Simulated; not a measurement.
## CeAg: which magnetic order is lowest: cost of one run

PBE with U = 6 eV on Ce f; plane-wave spin-polarised DFT, collinear, default PAW files, self-consistent single point. The cell holds 4 atoms.

This order needs a doubled cell of 4 atoms.

File input.yaml:

```yaml
crystal:
  lattice:
    - [7.478, 0.0, 0.0]
    - [3.739, 3.739, 0.0]
    - [3.739, 0.0, 3.811]
  atoms:
    - { symbol: Ce, position: [0.75, 0.5, 0.5], spin: 1.0 }
    - { symbol: Ce, position: [0.25, 0.5, 0.5], spin: -1.0 }
    - { symbol: Ag, position: [0.0, 0.0, 0.0] }
    - { symbol: Ag, position: [0.5, 0.0, 0.0] }
magnetization:
  spin_polarized: true
kpoints:
  mp_grid: { grid: [5, 10, 10] }
hamiltonian:
  xc: pbe
  hubbard: { sites: [{ species: Ce, l: f, u_eff: 6.0 }] }
scf:
  occupations: { method: fermi_dirac, width: 0.15 }
  lower_state_search: "off"
checkpoint:
  write: ground.run
  compress: false
  write_wavefunctions: false
  write_every: 100000
```

Command:

```bash
$ dft run input.yaml --threads 2 --pin off --max-ram 5120MiB --backend cpu --events-out ev --progress --plain --runs-dir out
```

The cutoff in use is 420 eV. For reference, a run of the same kind (2 atoms, 126 k-points, 20 bands, 1,029 plane waves and two spins; 25 SCF cycles) took 29 s and 0.58 GiB on the same hardware.

In doubt: a part-filled 4f shell, where there is one, can sit in one of many states, so energies may not be the lowest and differences between runs may mislead.

Q: Estimate wall time and peak memory on 2 threads of Arm Neoverse V2, shared host.

A cutoff of 420 eV is a sphere of radius 10.5 Å⁻¹, so a cell of 107 Å³ holds about V·G³/6π² = 2,082 plane waves. Symmetry cuts the 5×10×10 mesh from 500 to 63 points. The run has 63 k-points, 39 bands, 2,093 plane waves and two spins. Taking the work of a cycle as k-points × spins × bands × plane waves, that is 2 times the reference, or 58 s at the reference's 25 cycles. The run needed 32 SCF cycles, which makes it about 75 s. One copy of the wavefunctions takes 0.15 GiB at 16 bytes a coefficient, against 0.077 GiB in the reference; grids, projectors and work arrays come on top. Measured: about 39 s, with a peak of 0.81 GiB. The run was quicker than this simple count says.

[Logs and program files are shortened in this print: banners, set-up blocks, solver, clock and traceback lines can be left out without a mark of their own.]

[Logs are printed without paths, hosts, clocks, repeated set-up lines and the standing remarks that a program may print on its own settings, such as how far it seeks lower states.]

[Hosts, paths, dates, database ids (printed as entryN), source tags and the programs' standing remarks are cut or masked in the printed files.]

[Where a cell is said to come from a database of computed structures, the database is the Materials Project.]
